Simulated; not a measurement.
Entries from a set of simulations; values are calculated unless marked as measured.

```xyz
8
Lattice="6.234 0.000 0.000 -3.117 5.398 0.000 0.000 0.000 5.045" Properties=species:S:1:pos:R:3 pbc="T T T" subject="MgCd3: unfolded bands" method="DFT, LDA, plane-wave PAW, default files, scalar-relativistic" program="unnamed code" settings="cutoff 420 eV, 6×6×8 k-mesh, Fermi-Dirac occupations, smearing width 0.05 eV, photon energies (21.2, 100, 1253.6, 1486.7, 8047.8) eV, gaussian fwhm 0.2 eV, lorentzian fwhm at zero 0.05 eV, lorentzian slope 0.05 eV per eV, sample temperature 300 K, light linear, analyser angle 54.7 deg from the beam (unpolarised) or the polarisation (linear), emission gaussian fwhm 0.5 eV, DOS k mesh 12×12×10, DOS method tetrahedron, spectral half width 0.05 eV, supercell matrix ([2, 0, 0], [0, 2, 0], [0, 0, 1]), primitive lattice ([3.11675, 0.0, 0.0], [-1.558375, 2.699185, 0.0], [0.0, 0.0, 5.0449]) Å, paw" cost="1 run, 24 s in all on 4 threads of Intel Xeon Platinum 8488C (Sapphire Rapids), shared host (the runs of this entry)" notes="Spin–orbit coupling is left out, which matters for the heavy atoms here." least_gap_of_the_main_run_on_its_meshes_and_path="under 0.05 eV or none" weight_of_the_stored_levels_near_the_edges_6_ev_each_way_at_most_held_by_levels_of_under_half_a_state="15 %, in 4.9 levels a point" strongest_listed_peak_within_13_ev_of_the_zero_at_1486p7_ev="8.8 eV binding, mostly Cd 4d" strongest_listed_peak_within_13_ev_of_the_zero_at_21p2_ev="8.8 eV binding, mostly Cd 4d" cd_4d_centre_of_the_filled_part="-8.90 eV (10.0 states an atom)"
Cd    1.555    4.497    3.784
Cd    4.672    0.902    1.261
Cd    0.000    1.803    3.784
Cd    1.561    0.902    1.261
Cd   -1.555    4.497    3.784
Cd    3.117    3.595    1.261
Mg    3.117    1.799    3.784
Mg    0.000    3.599    1.261
```

[Logs are printed without paths, hosts, clocks, repeated set-up lines and the standing remarks that a program may print on its own settings, such as how far it seeks lower states.]

[Hosts, paths, dates, database ids (printed as entryN), source tags and the programs' standing remarks are cut or masked in the printed files.]

[Maps of the electrostatic potential energy from the program leave out the sawtooth potential of an applied field or a dipole correction, so their vacuum need not be flat; work functions include it.]
